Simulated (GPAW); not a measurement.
Two runs on BaTiO3 (P4mm).

The database entry behind the starting cell differs from later determinations by our own check (c/a about 0.6 % short), so it need not match the best structure at ambient conditions.

```cif
data_structure
_symmetry_space_group_name_H-M 'P 1'
_symmetry_Int_Tables_number 1
_cell_length_a 3.9998
_cell_length_b 3.9998
_cell_length_c 4.0180
_cell_angle_alpha 90.000
_cell_angle_beta 90.000
_cell_angle_gamma 90.000
_cell_volume 64.28
loop_
_atom_site_label
_atom_site_type_symbol
_atom_site_fract_x
_atom_site_fract_y
_atom_site_fract_z
_atom_site_occupancy
Ba1 Ba 0.00000 0.00000 0.00000 1
Ti2 Ti 0.50000 0.50000 0.49000 1
O3 O 0.50000 0.50000 0.01900 1
O4 O 0.50000 0.00000 0.51700 1
O5 O 0.00000 0.50000 0.51700 1
```

The cell and positions come from the Crystallography Open Database and are kept as given unless a step says otherwise. Spin-orbit coupling is left out unless a run names it.

The first (GPAW, G0W0 on PBE, PAW, 4×4×4 mesh, 352 bands, screening to 180 eV, Godby-Needs plasmon pole) moved the gap on the mesh from 1.81 eV to 3.62 eV.

Question: What gap does the second give (GPAW, G0W0 on PBE, PAW, 4×4×4 mesh, 352 bands, screening to 180 eV, full frequency, Hilbert transform)?

3.72 eV, that is +0.10 eV from the first. These two treatments agree here; that need not hold for other pole counts or grids.

These stock PAW sets were not made for GW.

In the G0W0 run levels were corrected at 2 k points alone, so a gap called «on the mesh» is the least over those, and an edge elsewhere would be missed.

Wall times in the study that this comes from, which may hold more runs than are used here (GPAW, PBE, BaTiO3, 5 atoms, cutoff 600 eV), all on 4 MPI ranks of Intel Xeon Platinum 8259CL at 2.50GHz (Skylake/Cascade Lake), shared host:

| run | k-mesh | bands | screening cutoff | frequencies | wall time |
| --- | --- | --- | --- | --- | --- |
| SCF | 6×6×6 | – | – | – | 33 s |
| states at fixed density | 4×4×4 | 768 | – | – | 96 s |
| G0W0 | 4×4×4 | 352 | 180 eV | plasmon pole | 14 min |
| G0W0 | 4×4×4 | 352 | 180 eV | full frequency | 21 min |

Each time is that of one step. Some steps read the files of earlier runs, which need not all be listed here.

[Paths, hosts, dates, memory and timing lines, banners, echoed tables and standing remarks are left out of the program output.]

[Logs are printed without paths, hosts, clocks, repeated set-up lines and the standing remarks that a program may print on its own settings, such as how far it seeks lower states.]

[Runs of the session that timed out or met a known fault of the program may be left out.]

[Hosts, paths, dates, database ids (printed as entryN), source tags and the programs' standing remarks are cut or masked in the printed files.]
